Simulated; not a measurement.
# Ga2FeSe4: which magnetic order is lowest, part 2 of 3

Aim: find out whether Ga2FeSe4 carries moments, and which collinear order costs least.

Plane-wave spin-polarised DFT; first run at PBEsol with U = 3.6 eV on Fe d; each input names its own settings.

So far, largest site moment (μB): step 2 (order 1, typed as ferro +) 3.37; step 3 (order 2, typed as antiferro q=(1/2,1/2,1/2) +−) 3.36.

## (4) Order 3, typed as antiferro q=(0,0,1/2) +−

Level of this step: PBEsol with U = 3.6 eV on Fe d; plane-wave spin-polarised DFT, collinear, default PAW files, self-consistent single point.

A self-consistent run from these starting moments shows which magnetic state they lead to.

The shells start from the occupation matrices of the lowest run so far, in the hope that the orders share one orbital state.

This order needs a doubled cell of 14 atoms.

This run holds the same structure in another cell (a 11.033 → 5.517 Å, b 7.802 → 5.517 Å, c 7.965 → 11.490 Å, α 60.7 → 90.0°, β 46.2 → 90.0°, γ 45.0 → 90.0°).

File input.yaml:

```yaml
crystal:
  lattice:
    - [5.516532, 0.0, 0.0]
    - [0.0, 5.516532, 0.0]
    - [0.0, 0.0, 11.489732]
  atoms:
    - { symbol: Ga, position: [0.0, 0.5, 0.25] }
    - { symbol: Ga, position: [0.0, 0.5, 0.75] }
    - { symbol: Ga, position: [0.5, 0.0, 0.25] }
    - { symbol: Ga, position: [0.5, 0.0, 0.75] }
    - { symbol: Fe, position: [0.0, 0.0, 0.0], spin: 4.0 }
    - { symbol: Fe, position: [0.0, 0.0, 0.5], spin: -4.0 }
    - { symbol: Se, position: [0.741215, 0.741215, 0.1187165] }
    - { symbol: Se, position: [0.741215, 0.741215, 0.6187165] }
    - { symbol: Se, position: [0.258785, 0.258785, 0.1187165] }
    - { symbol: Se, position: [0.258785, 0.258785, 0.6187165] }
    - { symbol: Se, position: [0.258785, 0.741215, 0.3812835] }
    - { symbol: Se, position: [0.258785, 0.741215, 0.8812835] }
    - { symbol: Se, position: [0.741215, 0.258785, 0.3812835] }
    - { symbol: Se, position: [0.741215, 0.258785, 0.8812835] }
magnetization:
  spin_polarized: true
kpoints:
  mp_grid: { grid: [6, 6, 3] }
hamiltonian:
  xc: pbesol
  hubbard:
    occupation_matrices:
      a2_more:
        matrix:
          - [0.9966, 0.0, 0.0, 0.0, 0.0]
          - [0.0, 0.9919, 0.0, 0.0, 0.0]
          - [0.0, 0.0, 0.9919, 0.0, 0.0]
          - [0.0, 0.0, 0.0, 0.9871, 0.0]
          - [0.0, 0.0, 0.0, 0.0, 0.9886]
      a2_less:
        matrix:
          - [0.0711, 0.0, 0.0, 0.0, 0.0]
          - [0.0, 0.1711, 0.0, 0.0, 0.0]
          - [0.0, 0.0, 0.1711, 0.0, 0.0]
          - [0.0, 0.0, 0.0, 0.9593, 0.0]
          - [0.0, 0.0, 0.0, 0.0, 0.105]
    sites:
      - { site: 4, l: d, u_eff: 3.6, starting_ns: [{ spin: up, occupation_matrix: a2_more }, { spin: down, occupation_matrix: a2_less }] }
      - { site: 5, l: d, u_eff: 3.6, starting_ns: [{ spin: up, occupation_matrix: a2_less }, { spin: down, occupation_matrix: a2_more }] }
    projectors: ortho-atomic
scf:
  occupations: { method: fermi_dirac, width: 0.02 }
  lower_state_search: "off"
checkpoint:
  write: ground.run
  compress: false
  write_wavefunctions: false
  write_every: 100000
```

The run is started by

```sh
$ dft run input.yaml --threads 4 --pin off --max-ram 8192MiB --backend cpu --events-out ev --progress --plain --runs-dir out
```

Numbers of over 12 decimals in the logs are rounded to 6 here.

Output:

```text
[...]
Crystal: 14 atoms, lattice volume = 349.657 Å³
Basis set: ecut = 420 eV, 6795 PW (Γ)
Bands: 132, of which v1, the nominal top of the filled ones, is band 106 counted from 1 (105 counted from 0)
Symmetry: 8 space group operations
[...]
k-points: 20 of 108 (time reversal used)
[...]
Starting moments: Σ|m| = 8 μB on 2 of 14 sites
[...]
Free energy (F): -67267.120718 eV
[...]
Internal energy: -67267.120718 eV  (E = F + TS)
E sigma→0 (E₀):  -67267.120718 eV
Fermi energy:    6.947097 eV
[...]
--- Specified on-site occupations, and those of the state reported ---
  electrons in the specified blocks: 12.8674 specified, 12.8765 found
[...]
Occupation matrices written to <dir>
[key lines of the parts left out:]
SCF converged after 14 iterations
Magnetization: 0.0000 μB (106.0000 up, 106.0000 down)
```

Wall time 43 s (4 threads of Arm Neoverse V1, shared host); peak memory 2.1 GiB.

Site moment by atom:

```
atom  site moment (μB)
 Ga1              0.00
 Ga2              0.00
 Ga3              0.00
 Ga4              0.00
 Fe5              3.35
 Fe6             -3.35
 Se7              0.02
 Se8             -0.02
 Se9              0.02
Se10             -0.02
Se11             -0.02
Se12              0.02
Se13             -0.02
Se14              0.02
```

The run ends antiferromagnetic, with moments up to 3.35 μB, 2.02 meV an atom below the first run in free energy.

## (5) Order 4, typed as antiferro q=(1/2,1/2,0) +−

A self-consistent run from these starting moments shows which magnetic state they lead to.

To compare like with like, the orbital state of the lowest run so far is carried over.

This order needs a doubled cell of 14 atoms.

This run holds the same structure in another cell (a 5.517 → 11.033 Å, b 5.517 → 7.802 Å, c 11.490 → 5.745 Å, γ 90.0 → 45.0°).

File input.yaml:

```yaml
crystal:
  lattice:
    - [11.033064, 0.0, 0.0]
    - [5.516532, 5.516532, 0.0]
    - [0.0, 0.0, 5.744866]
  atoms:
    - { symbol: Ga, position: [0.75, 0.5, 0.5] }
    - { symbol: Ga, position: [0.25, 0.5, 0.5] }
    - { symbol: Ga, position: [0.25, 0.0, 0.5] }
    - { symbol: Ga, position: [0.75, 0.0, 0.5] }
    - { symbol: Fe, position: [0.0, 0.0, 0.0], spin: 4.0 }
    - { symbol: Fe, position: [0.5, 0.0, 0.0], spin: -4.0 }
    - { symbol: Se, position: [0.0, 0.741215, 0.237433] }
    - { symbol: Se, position: [0.5, 0.741215, 0.237433] }
    - { symbol: Se, position: [0.0, 0.258785, 0.237433] }
    - { symbol: Se, position: [0.5, 0.258785, 0.237433] }
    - { symbol: Se, position: [0.758785, 0.741215, 0.762567] }
    - { symbol: Se, position: [0.258785, 0.741215, 0.762567] }
    - { symbol: Se, position: [0.241215, 0.258785, 0.762567] }
    - { symbol: Se, position: [0.741215, 0.258785, 0.762567] }
magnetization:
  spin_polarized: true
kpoints:
  mp_grid: { grid: [3, 6, 6] }
hamiltonian:
  xc: pbesol
  hubbard:
    occupation_matrices:
      a2_more:
        matrix:
          - [0.9966, 0.0, 0.0, 0.0, 0.0]
          - [0.0, 0.9918, 0.0, 0.0, 0.0]
          - [0.0, 0.0, 0.9918, 0.0, 0.0]
          - [0.0, 0.0, 0.0, 0.9867, 0.0]
          - [0.0, 0.0, 0.0, 0.0, 0.9881]
      a2_less:
        matrix:
          - [0.0713, 0.0, 0.0, 0.0, 0.0]
          - [0.0, 0.1719, 0.0, 0.0, 0.0]
          - [0.0, 0.0, 0.1719, 0.0, 0.0]
          - [0.0, 0.0, 0.0, 0.96, 0.0]
          - [0.0, 0.0, 0.0, 0.0, 0.1081]
    sites:
      - { site: 4, l: d, u_eff: 3.6, starting_ns: [{ spin: up, occupation_matrix: a2_more }, { spin: down, occupation_matrix: a2_less }] }
      - { site: 5, l: d, u_eff: 3.6, starting_ns: [{ spin: up, occupation_matrix: a2_less }, { spin: down, occupation_matrix: a2_more }] }
    projectors: ortho-atomic
scf:
  occupations: { method: fermi_dirac, width: 0.02 }
  lower_state_search: "off"
checkpoint:
  write: ground.run
  compress: false
  write_wavefunctions: false
  write_every: 100000
```

Output:

```text
[...]
Crystal: 14 atoms, lattice volume = 349.657 Å³
Basis set: ecut = 420 eV, 6795 PW (Γ)
Bands: 132, of which v1, the nominal top of the filled ones, is band 106 counted from 1 (105 counted from 0)
Symmetry: 8 space group operations
[...]
k-points: 24 of 108 (time reversal used)
[...]
Starting moments: Σ|m| = 8 μB on 2 of 14 sites
[...]
Free energy (F): -67267.116626 eV
[...]
Internal energy: -67267.116626 eV  (E = F + TS)
E sigma→0 (E₀):  -67267.116626 eV
Fermi energy:    7.006162 eV
[...]
--- Specified on-site occupations, and those of the state reported ---
  electrons in the specified blocks: 12.8764 specified, 12.8745 found
[...]
Occupation matrices written to <dir>
[key lines of the parts left out:]
SCF converged after 14 iterations
Magnetization: -0.0000 μB (106.0000 up, 106.0000 down)
```

Run time: 99 s. Hardware: 4 threads; peak memory 2.5 GiB.

The run ends antiferromagnetic, with moments up to 3.35 μB, 1.73 meV an atom below the first run in free energy.

## (6) Start 5: antiferro q=(0,1/2,1/2) +−

The shells start from the occupation matrices of the lowest run so far, in the hope that the orders share one orbital state.

This order needs a doubled cell of 14 atoms.

This run holds the same structure in another cell (a 11.033 → 5.517 Å, b 7.802 → 11.033 Å, c 5.745 → 7.965 Å, α 90.0 → 46.2°, γ 45.0 → 90.0°).

input.yaml, the sections that differ from step 5:

```yaml
crystal:
  lattice:
    - [5.516532, 0.0, 0.0]
    - [0.0, 11.033064, 0.0]
    - [0.0, 5.516532, 5.744866]
  atoms:
    - { symbol: Ga, position: [0.0, 0.0, 0.5] }
    - { symbol: Ga, position: [0.0, 0.5, 0.5] }
    - { symbol: Ga, position: [0.5, 0.75, 0.5] }
    - { symbol: Ga, position: [0.5, 0.25, 0.5] }
    - { symbol: Fe, position: [0.0, 0.0, 0.0], spin: 4.0 }
    - { symbol: Fe, position: [0.0, 0.5, 0.0], spin: -4.0 }
    - { symbol: Se, position: [0.741215, 0.251891, 0.237433] }
    - { symbol: Se, position: [0.741215, 0.751891, 0.237433] }
    - { symbol: Se, position: [0.258785, 0.010676, 0.237433] }
    - { symbol: Se, position: [0.258785, 0.510676, 0.237433] }
    - { symbol: Se, position: [0.258785, 0.989324, 0.762567] }
    - { symbol: Se, position: [0.258785, 0.489324, 0.762567] }
    - { symbol: Se, position: [0.741215, 0.748109, 0.762567] }
    - { symbol: Se, position: [0.741215, 0.248109, 0.762567] }
kpoints:
  mp_grid: { grid: [6, 3, 6] }
# magnetization, hamiltonian, scf, checkpoint: as in step 5
```

Output:

```text
[...]
Crystal: 14 atoms, lattice volume = 349.657 Å³
Basis set: ecut = 420 eV, 6831 PW (Γ)
Bands: 132, of which v1, the nominal top of the filled ones, is band 106 counted from 1 (105 counted from 0)
Symmetry: 4 space group operations
[...]
k-points: 32 of 108 (time reversal used)
[...]
Starting moments: Σ|m| = 8 μB on 2 of 14 sites
[...]
Free energy (F): -67267.125978 eV
[...]
Internal energy: -67267.125978 eV  (E = F + TS)
E sigma→0 (E₀):  -67267.125978 eV
Fermi energy:    6.904829 eV
[...]
--- Specified on-site occupations, and those of the state reported ---
  electrons in the specified blocks: 12.8764 specified, 12.8824 found
[...]
Occupation matrices written to <dir>
[key lines of the parts left out:]
SCF converged after 18 iterations
Magnetization: 0.0000 μB (106.0000 up, 106.0000 down)
```

The job ended after 2.7 min (4 threads; peak memory 2.9 GiB; 11 min of CPU time).

The run ends antiferromagnetic, with moments up to 3.35 μB, 2.40 meV an atom below the first run in free energy.

## (7) Start 6: antiferro q=(0,0,1/2) +−

The same order again, its shells started from the orbital state of the lowest run.

File input.yaml:

```yaml
crystal:
  lattice:
    - [5.516532, 0.0, 0.0]
    - [0.0, 5.516532, 0.0]
    - [0.0, 0.0, 11.489732]
  atoms:
    - { symbol: Ga, position: [0.0, 0.5, 0.25] }
    - { symbol: Ga, position: [0.0, 0.5, 0.75] }
    - { symbol: Ga, position: [0.5, 0.0, 0.25] }
    - { symbol: Ga, position: [0.5, 0.0, 0.75] }
    - { symbol: Fe, position: [0.0, 0.0, 0.0], spin: 4.0 }
    - { symbol: Fe, position: [0.0, 0.0, 0.5], spin: -4.0 }
    - { symbol: Se, position: [0.741215, 0.741215, 0.1187165] }
    - { symbol: Se, position: [0.741215, 0.741215, 0.6187165] }
    - { symbol: Se, position: [0.258785, 0.258785, 0.1187165] }
    - { symbol: Se, position: [0.258785, 0.258785, 0.6187165] }
    - { symbol: Se, position: [0.258785, 0.741215, 0.3812835] }
    - { symbol: Se, position: [0.258785, 0.741215, 0.8812835] }
    - { symbol: Se, position: [0.741215, 0.258785, 0.3812835] }
    - { symbol: Se, position: [0.741215, 0.258785, 0.8812835] }
magnetization:
  spin_polarized: true
kpoints:
  mp_grid: { grid: [6, 6, 3] }
hamiltonian:
  xc: pbesol
  hubbard:
    occupation_matrices:
      a2_more:
        matrix:
          - [0.9965, 0.0, 0.0, 0.0, 0.0]
          - [0.0, 0.9917, 0.0, 0.0, 0.0]
          - [0.0, 0.0, 0.9917, 0.0, 0.0]
          - [0.0, 0.0, 0.0, 0.9868, 0.0]
          - [0.0, 0.0, 0.0, 0.0, 0.9883]
      a2_less:
        matrix:
          - [0.0712, 0.0, 0.0, -0.0065, 0.0]
          - [0.0, 0.1732, 0.0, 0.0, 0.0]
          - [0.0, 0.0, 0.1766, 0.0, 0.0]
          - [-0.0065, 0.0, 0.0, 0.9592, 0.0]
          - [0.0, 0.0, 0.0, 0.0, 0.106]
    sites:
      - { site: 4, l: d, u_eff: 3.6, starting_ns: [{ spin: up, occupation_matrix: a2_more }, { spin: down, occupation_matrix: a2_less }] }
      - { site: 5, l: d, u_eff: 3.6, starting_ns: [{ spin: up, occupation_matrix: a2_less }, { spin: down, occupation_matrix: a2_more }] }
    projectors: ortho-atomic
scf:
  occupations: { method: fermi_dirac, width: 0.02 }
  lower_state_search: "off"
checkpoint:
  write: ground.run
  compress: false
  write_wavefunctions: false
  write_every: 100000
```

Output:

```text
Warning: crystal.symmetry: narrowed to the stabiliser of the occupation matrices — unitary ops 8 → 4, anti-unitary 8 → 4; lowered by the specified shells (site 4, l: d), (site 5, l: d); largest admitted image defect 8.9e-16, smallest excluded 1.3e-2 — at a splitting's scale: the group the occupation matrices' own texture admits
[...]
Crystal: 14 atoms, lattice volume = 349.657 Å³
[...]
Free energy (F): -67267.120718 eV
[...]
Internal energy: -67267.120718 eV  (E = F + TS)
E sigma→0 (E₀):  -67267.120718 eV
Fermi energy:    6.947092 eV
[...]
--- Specified on-site occupations, and those of the state reported ---
  electrons in the specified blocks: 12.8824 specified, 12.8766 found
[...]
Occupation matrices written to <dir>
[key lines of the parts left out:]
SCF converged after 16 iterations
Magnetization: 0.0000 μB (106.0000 up, 106.0000 down)
```

Wall time 77 s (4 threads); peak memory 2.6 GiB.

The run ends antiferromagnetic, with moments up to 3.35 μB, 2.02 meV an atom below the first run in free energy.

It ends on the same state as the earlier run of this order.

## (8) Start 7: antiferro q=(1/2,1/2,0) +−

The same order again, its shells started from the orbital state of the lowest run.

input.yaml, the sections that differ from step 7:

```yaml
crystal:
  lattice:
    - [11.033064, 0.0, 0.0]
    - [5.516532, 5.516532, 0.0]
    - [0.0, 0.0, 5.744866]
  atoms:
    - { symbol: Ga, position: [0.75, 0.5, 0.5] }
    - { symbol: Ga, position: [0.25, 0.5, 0.5] }
    - { symbol: Ga, position: [0.25, 0.0, 0.5] }
    - { symbol: Ga, position: [0.75, 0.0, 0.5] }
    - { symbol: Fe, position: [0.0, 0.0, 0.0], spin: 4.0 }
    - { symbol: Fe, position: [0.5, 0.0, 0.0], spin: -4.0 }
    - { symbol: Se, position: [0.0, 0.741215, 0.237433] }
    - { symbol: Se, position: [0.5, 0.741215, 0.237433] }
    - { symbol: Se, position: [0.0, 0.258785, 0.237433] }
    - { symbol: Se, position: [0.5, 0.258785, 0.237433] }
    - { symbol: Se, position: [0.758785, 0.741215, 0.762567] }
    - { symbol: Se, position: [0.258785, 0.741215, 0.762567] }
    - { symbol: Se, position: [0.241215, 0.258785, 0.762567] }
    - { symbol: Se, position: [0.741215, 0.258785, 0.762567] }
kpoints:
  mp_grid: { grid: [3, 6, 6] }
# magnetization, hamiltonian, scf, checkpoint: as in step 7
```

Output:

```text
[...]
Crystal: 14 atoms, lattice volume = 349.657 Å³
Basis set: ecut = 420 eV, 6795 PW (Γ)
Bands: 132, of which v1, the nominal top of the filled ones, is band 106 counted from 1 (105 counted from 0)
Symmetry: 4 space group operations
k-points: 32 of 108 (time reversal used)
[...]
Starting moments: Σ|m| = 8 μB on 2 of 14 sites
[...]
Free energy (F): -67267.116626 eV
[...]
Internal energy: -67267.116626 eV  (E = F + TS)
E sigma→0 (E₀):  -67267.116626 eV
Fermi energy:    7.006163 eV
[...]
--- Specified on-site occupations, and those of the state reported ---
  electrons in the specified blocks: 12.8824 specified, 12.8746 found
[...]
Occupation matrices written to <dir>
[key lines of the parts left out:]
SCF converged after 18 iterations
Magnetization: 0.0000 μB (106.0000 up, 106.0000 down)
```

Wall time 2.9 min (4 threads); peak memory 2.9 GiB.

The run ends antiferromagnetic, with moments up to 3.35 μB, 1.73 meV an atom below the first run in free energy.

It ends on the same state as the earlier run of this order.

(Part 2 of 3 ends here.)

[Logs and program files are shortened in this print: banners, set-up blocks, solver, clock and traceback lines can be left out without a mark of their own.]

[Logs are printed without paths, hosts, clocks, repeated set-up lines and the standing remarks that a program may print on its own settings, such as how far it seeks lower states.]

[Hosts, paths, dates, database ids (printed as entryN), source tags and the programs' standing remarks are cut or masked in the printed files.]

[Where a cell is said to come from a database of computed structures, the database is the Materials Project.]
